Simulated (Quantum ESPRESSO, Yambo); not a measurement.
# PbSe (Clausthalite): G0W0 with Yambo, start to end, part 2 of 3

Wanted: ground state, empty states, screening and self-energy for PbSe (Clausthalite).

Quantum ESPRESSO 7.5 and Yambo 5.3.0; PBE and many-body steps on it, plane waves. Known limits of the many-body steps: not at the basis limit; model gap, bands may invert with spin-orbit coupling; exchange with frozen shells missing; no spin-orbit coupling; coarse k mesh.

So far. Step 2 (Ground state): The gap is direct, at (0.000, 0.000, -0.500). Step 3 (Bands along the symmetry lines): The gap is 0.297 eV, as in the run before at this level.

## 4. Empty states on the mesh, 4×4×4 mesh, 383 bands

Level of this step: DFT, PBE, plane waves, norm-conserving pseudopotentials (Quantum ESPRESSO).

The sums over transitions need many empty states on a uniform mesh; this step solves for them.

Contents of pw.in:

```
&control
  calculation = 'nscf'
  prefix = 'x'
  outdir = 'o'
  pseudo_dir = 'pseudo'
/
&system
  ibrav = 0
  nat = 2
  ntyp = 2
  ecutwfc = 78.0
  nbnd = 383
  force_symmorphic = .true.
/
&electrons
  conv_thr = 1e-9
  electron_maxstep = 80
  diago_full_acc = .true.
  diago_thr_init = 5e-6
/
ATOMIC_SPECIES
  Pb 207.2 Pb.upf
  Se 78.971 Se.upf
CELL_PARAMETERS angstrom
  -0.0000000000 3.0606500000 3.0606500000
  3.0606500000 -0.0000000000 3.0606500000
  3.0606500000 3.0606500000 -0.0000000000
ATOMIC_POSITIONS crystal
  Pb 0.0000000000 0.0000000000 0.0000000000
  Se 0.5000000000 0.5000000000 0.5000000000
K_POINTS automatic
  4 4 4 0 0 0
```

Run with:

```
$ OMP_NUM_THREADS=1 mpirun -n 4 pw.x -nk 4 -in pw.in > pw.out
```

The program printed:

```text
[banner, memory and clock lines left out]
Program PWSCF v.7.5 starts

     Atomic positions and unit cell read from directory:
     o/x.save/

     Message from routine setup:
     using ibrav=0 with symmetry is DISCOURAGED, use correct ibrav instead

     G-vector sticks info

     bravais-lattice index     =            0
     lattice parameter (alat)  =       8.1795  a.u.
     unit-cell volume          =     386.9614 (a.u.)^3
     number of atoms/cell      =            2
     number of atomic types    =            2
     number of electrons       =        30.00
     number of Kohn-Sham states=          383
     kinetic-energy cutoff     =      78.0000  Ry
     charge density cutoff     =     312.0000  Ry
     Exchange-correlation= PBE
                           (   1   4   3   4   0   0   0)

     celldm(1)=   8.179515  celldm(2)=   0.000000  celldm(3)=   0.000000
     celldm(4)=   0.000000  celldm(5)=   0.000000  celldm(6)=   0.000000

     crystal axes: (cart. coord. in units of alat)
               a(1) = (  -0.000000   0.707107   0.707107 )
               a(2) = (   0.707107  -0.000000   0.707107 )
               a(3) = (   0.707107   0.707107  -0.000000 )

     reciprocal axes: (cart. coord. in units 2 pi/alat)
               b(1) = ( -0.707107  0.707107  0.707107 )
               b(2) = (  0.707107 -0.707107  0.707107 )
               b(3) = (  0.707107  0.707107 -0.707107 )
     Pseudo is Norm-conserving + core correction, Zval = 14.0
     Generated using ONCVPSP code by D. R. Hamann
     Using radial grid of 1678 points,  6 beta functions with:
     Pseudo is Norm-conserving + core correction, Zval = 16.0
     Generated using ONCVPSP code by D. R. Hamann
     Using radial grid of 1214 points,  6 beta functions with:
     Pb               14.00   207.20000     Pb( 1.00)
     Se               16.00    78.97100     Se( 1.00)

     48 Sym. Ops., with inversion, found

   Cartesian axes

     site n.     atom                  positions (alat units)
         1        Pb     tau(   1) = (   0.0000000   0.0000000   0.0000000  )
         2        Se     tau(   2) = (   0.7071068   0.7071068   0.7071068  )

     number of k points=     8
                       cart. coord. in units 2pi/alat
        k(    1) = (   0.0000000   0.0000000   0.0000000), wk =   0.0312500
        k(    2) = (   0.1767767   0.1767767  -0.1767767), wk =   0.2500000
        k(    3) = (  -0.3535534  -0.3535534   0.3535534), wk =   0.1250000
[...]
k(    7) = (  -0.7071068   0.0000000   0.0000000), wk =   0.0937500
        k(    8) = (  -0.7071068   0.3535534   0.0000000), wk =   0.1875000

     Dense  grid:    35845 G-vectors     FFT dimensions: (  45,  45,  45)

     The potential is recalculated from file :
     o/x.save/charge-density

     Starting wfcs are   18 randomized atomic wfcs +  365 random wfcs

     Band Structure Calculation

     End of band structure calculation

          k = 0.0000 0.0000 0.0000 (  4573 PWs)   bands (ev):

   -37.7895 -37.7895 -37.7870 -37.7870 -37.7870  -7.3297  -7.3297  -7.3297
    -7.3241  -7.3241  -4.1047   3.1820   7.6216   7.6216   7.6216  14.2055
    14.2055  14.2055  16.0233  16.0233  16.0233  17.7643  17.8571  18.5123
[...]
[... 36 further rows ...]
[...]
200.8631 201.2847 201.2847 203.5062 203.5062 203.5062 204.3127

          k = 0.1768 0.1768-0.1768 (  4513 PWs)   bands (ev):

[...]
[... 36 further rows ...]
[...]
197.8508 198.6804 198.6804 200.7467 200.7467 201.4627 201.4627

          k =-0.3536-0.3536 0.3536 (  4476 PWs)   bands (ev):

[...]
59.4865  59.7300  60.4103  60.4103  63.1718  63.9199  63.9199  64.0063
     [... 36 further rows ...]
   192.9141 192.9141 193.7723 193.7723 194.6135 194.6135 194.8289 194.8289
   195.0835 195.6265 196.1676 197.3130 199.3699 199.3699 199.9731

          k = 0.3536 0.0000 0.0000 (  4552 PWs)   bands (ev):

     [... further k-points ...]

     highest occupied, lowest unoccupied level (ev):     9.4902    9.7875

     XML data file, pseudopotentials, collected wavefunctions
```

It took 50 s on 4 MPI ranks of Arm Neoverse V1, shared host; peak memory 0.84 GiB; 3.3 min of CPU time.

This step gave:

| Property | Result |
| --- | --- |
| gap | 0.2974 eV |
| k of the valence top | 0, 0, -0.5 |
| k of the conduction bottom | 0, 0, -0.5 |
| least direct gap | 0.2974 eV |
| k points computed | 8 |
| lowest point of the top converged band, above the valence top | 188.8940 eV |

On this mesh the gap is 0.297 eV.

## 5. Conversion and set-up

This step: Yambo 5.3.0; conversion and set-up on PBE, plane waves, norm-conserving pseudopotentials.

The states are converted to the many-body program's format and the q mesh is built.

Run with:

```
$ (cd o/x.save; p2y > p2y.log; mv SAVE ../..); yambo > setup.log
```

The program printed:

```text
 Yambo, version 5.3.0

 [02] CORE Variables Setup
 =========================

  [02.01] Unit cells
  ==================

  Cell kind             :  FCC
  Atoms in the cell     :  Pb  Se
  number of Pb atoms    :  1
  number of Se atoms    :  1

  List of atomic masses
  Mass of Pb    :  207.2000
  Mass of Se    :  78.97100

  List of atomic coordinates    : [cc]
  Pb1       :  0.000000  0.000000  0.000000  order 1
  Se1       :  5.783790  5.783790  5.783790  order 2

  Alat factors          :  5.783790  5.783790  5.783790 [a.u.]
  Direct lattice volume :  386.9614 [a.u.]
  Direct lattice vectors:  A[ 1 ]  A[ 2 ]  A[ 3 ]
   A[ 1 ]: -0.000000  1.000000  1.000000  [iru]
  -0.000000  5.783790  5.783790  [cc]
   A[ 2 ]:  1.000000 -0.000000  1.000000  [iru]
   5.783790 -0.000000  5.783790  [cc]
   A[ 3 ]:  1.000000  1.000000 -0.000000  [iru]
   5.783790  5.783790 -0.000000  [cc]

  Recip. lattice volume :  0.641021 [a.u.]
  Recip. lattice vectors:  B[ 1 ]  B[ 2 ]  B[ 3 ]
   B[ 1 ]: -0.500000  0.500000  0.500000  [iku]
  -0.543172  0.543172  0.543172  [cc]
   B[ 2 ]:  0.500000 -0.500000  0.500000  [iku]
   0.543172 -0.543172  0.543172  [cc]
   B[ 3 ]:  0.500000  0.500000 -0.500000  [iku]
   0.543172  0.543172 -0.543172  [cc]

  [02.02] Symmetries
  ==================

  Inversion symmetry    : yes
  Spatial inversion     : yes
  Inversion index       :  25
  K-space Time-reversal : no
  Magnetic symmetries   : no
  Group table correct   : yes
  Symmetries units      :  [cc]

   [S  1]:   1.0000      0.41101E-17  0.41101E-17  0.41101E-17   1.0000     -0.41101E-17 -0.41101E-17 -0.41101E-17   1.0000
   [S  2]:  -1.0000     -0.41101E-17  0.41101E-17 -0.41101E-17  -1.0000     -0.41101E-17  0.41101E-17  0.41101E-17   1.0000
   [S  3]:  -1.0000      0.41101E-17 -0.41101E-17 -0.41101E-17   1.0000      0.41101E-17  0.41101E-17 -0.41101E-17  -1.0000
[...]
[... 36 further rows ...]
   [S 47]:  0.41101E-17   1.0000     -0.41101E-17 -0.41101E-17  0.41101E-17  -1.0000       1.0000     -0.41101E-17  0.41101E-17
   [S 48]:  0.41101E-17  -1.0000      0.41101E-17 -0.41101E-17 -0.41101E-17   1.0000       1.0000      0.41101E-17 -0.41101E-17

  [02.03] Reciprocal space
  ========================

  nG shells         :   354
  nG charge         :   35845
  nG WFs            :   5553
  nC WFs            :   4573
  G-vecs. in first 35 shells:  [ Number ]
     1    9   15   27   51   59   65   89  113
    137   169   181   229   259   283   307   331   339
    387   411   459   531   537   561   609   645   701
    725   749   821   869   893   941   965  1037
  ...
  Shell energy in first 35 shells:  [ mHa ]
    0.00000      442.554      590.072      1180.14      1622.70      1770.21      2360.29      2802.84      2950.36
    3540.43      3982.98      4720.57      5163.13      5310.64      5900.72      6343.27      6490.79      7080.86
[...]
Grid dimensions      :   4   4   4
  K lattice UC volume  :  0.010016 [a.u.]

  IBZ K-points                                      :   8
  BZ  K-points                                      :   64

  K/Q-points units:
  rlu = crystal or reduced units; cc = cartesian coordinates; iku = interal k-units

  K [1]          [rlu]:  0.000000  0.000000  0.000000
         WF components:   4573
  K [2]          [rlu]: -0.51579E-17 -0.51579E-17  0.25000
         WF components:   4513
  K [3]          [rlu]:  0.10316E-16  0.10316E-16 -0.50000
         WF components:   4476
  K [4]          [rlu]:  0.93036E-17  0.25000      0.25000
         WF components:   4552
  K [5]          [rlu]:  0.15474E-16  0.25000     -0.50000
         WF components:   4491
  [... 2 further k-points ...]
  K [8]          [rlu]:  0.250000 -0.500000 -0.250000
         WF components:   4488

  [02.05] Energies & Occupations
  ==============================

  [X] === General ===
  [X] Electronic Temperature                        :  0.000000  0.000000 [eV K]
  [X] Bosonic    Temperature                        :  0.000000  0.000000 [eV K]
  [X] Finite Temperature mode                       : no
  [X] El. density                                   :  0.52318E+24 [cm-3]
  [X] Fermi Level                                   :  9.490181 [eV]

  [X] === Gaps and Widths ===
  [X] Conduction Band Min                           :  0.297358 [eV]
  [X] Valence Band Max                              :  0.000000 [eV]
  [X] Filled Bands                                  :  15
  [X] Empty Bands                                   :    16   383
  [X] Direct Gap                                    :  0.297358 [eV]
  [X] Direct Gap localized at k                     :  3
  [X] Indirect Gap                                  :  0.297358 [eV]
  [X] Indirect Gap between kpts                     :  3  3
  [X] Last valence band width                       :  3.228433 [eV]
  [X] 1st conduction band width                     :  4.417936 [eV]

  E @ K [1]:  [eV]
  -47.27964 -47.27964 -47.27719 -47.27719 -47.27719 -16.81991 -16.81991 -16.81991
[...]
occ @ K [1]
[...]
E @ K [2]:  [eV]
[...]
occ @ K [2]
[...]
E @ K [3]:  [eV]
[...]
occ @ K [3]
[...]
E @ K [4]:  [eV]
[...]
occ @ K [4]
[...]
E @ K [5]:  [eV]
[...]
occ @ K [5]
[...]
[... 2 further k-points ...]
  E @ K [8]:  [eV]
[...]
occ @ K [8]
[...]
0.000000  0.000000  0.000000  0.000000  0.000000  0.000000  0.000000  0.000000
   0.000000  0.000000  0.000000  0.000000  0.000000  0.000000  0.000000  0.000000

 [03] Transferred momenta grid and indexing
 ==========================================

 IBZ Q-points                                      :   8
 BZ  Q-points                                      :   64

 K/Q-points units:
 rlu = crystal or reduced units; cc = cartesian coordinates; iku = interal k-units

 Q [1]          [rlu]:  0.000000  0.000000  0.000000
 Q [2]          [rlu]: -0.51579E-17 -0.51579E-17  0.25000
 Q [3]          [rlu]:  0.10316E-16  0.10316E-16 -0.50000
[...]
Q [7]          [rlu]: -0.18607E-16 -0.50000     -0.50000
 Q [8]          [rlu]:  0.250000 -0.500000 -0.250000

  [03.01] X indexes
  =================

   [03.01.01] Sigma indexes
   ========================

 [06] Game Over & Game summary
```

(Part 2 of 3 ends here.)

[Paths, hosts, dates, memory and timing lines, banners, echoed tables and standing remarks are left out of the program output.]

[Logs are printed without paths, hosts, clocks, repeated set-up lines and the standing remarks that a program may print on its own settings, such as how far it seeks lower states.]

[Runs of the session that timed out or met a known fault of the program may be left out.]

[Hosts, paths, dates, database ids (printed as entryN), source tags and the programs' standing remarks are cut or masked in the printed files.]
